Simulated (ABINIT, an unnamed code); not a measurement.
Two runs on NaF (Villiaumite).

```
Na F
1.0
     0.00000    2.32000    2.32000
     2.32000    0.00000    2.32000
     2.32000    2.32000    0.00000
Na F
1 1
Direct
  0.00000 0.00000 0.00000
  0.50000 0.50000 0.50000
```

The cell and positions come from the Crystallography Open Database and are kept as given unless a step says otherwise.

The first (ABINIT, G0W0 on PBEsol, norm-conserving files, 4×4×4 mesh, 38 bands, screening to 141.5 eV, Godby-Needs plasmon pole) moved the gap on the mesh from 6.18 eV to 10.45 eV.

What gap does the second give (ABINIT, G0W0 on PBEsol, norm-conserving files, 4×4×4 mesh, 38 bands, screening to 141.5 eV, contour deformation)?

10.40 eV, that is −0.06 eV from the first. These two treatments agree here; that need not hold for other pole counts or grids.

In the G0W0 run levels were corrected at 1 k point alone, so a gap called «on the mesh» is the least over those, and an edge elsewhere would be missed.

The 4×4×4 mesh is coarse for this cell, which bears on the long-range parts of exchange and screening.

Wall times in the study that this comes from, which may hold more runs than are used here (ABINIT, PBEsol, NaF, 2 atoms, cutoff 38 Ha), all on 1 thread of Arm Neoverse V2, shared host:

| run | k-mesh | bands | screening cutoff | frequencies | wall time |
| --- | --- | --- | --- | --- | --- |
| SCF | 8×8×8 | – | – | – | 17 s |
| states at fixed density | 4×4×4 | 90 | – | – | 22 s |
| screening | 4×4×4 | 38 | 5.2 Ha | plasmon pole | 8.5 s |
| G0W0 self-energy | 4×4×4 | 38 | 5.2 Ha | plasmon pole | 2.9 s |
| screening | 4×4×4 | 38 | 5.2 Ha | – | 12 s |
| G0W0 self-energy | 4×4×4 | 38 | 5.2 Ha | contour deformation | 2.5 s |

Each time is that of one step. Some steps read the files of earlier runs, which need not all be listed here.

[Paths, hosts, dates, memory and timing lines, banners, echoed tables and standing remarks are left out of the program output.]

[Logs are printed without paths, hosts, clocks, repeated set-up lines and the standing remarks that a program may print on its own settings, such as how far it seeks lower states.]

[Runs of the session that timed out or met a known fault of the program may be left out.]

[Hosts, paths, dates, database ids (printed as entryN), source tags and the programs' standing remarks are cut or masked in the printed files.]

[G0W0 gaps are taken among the corrected bands and points alone; a level outside them can change the order at an edge.]

[Where the unnamed code stands beside ABINIT at settings called matched, ABINIT's density can come from a denser mesh and the files from another edition; pairs whose starting gaps differed by over 0.03 eV were left out, so agreement reads better than it is.]
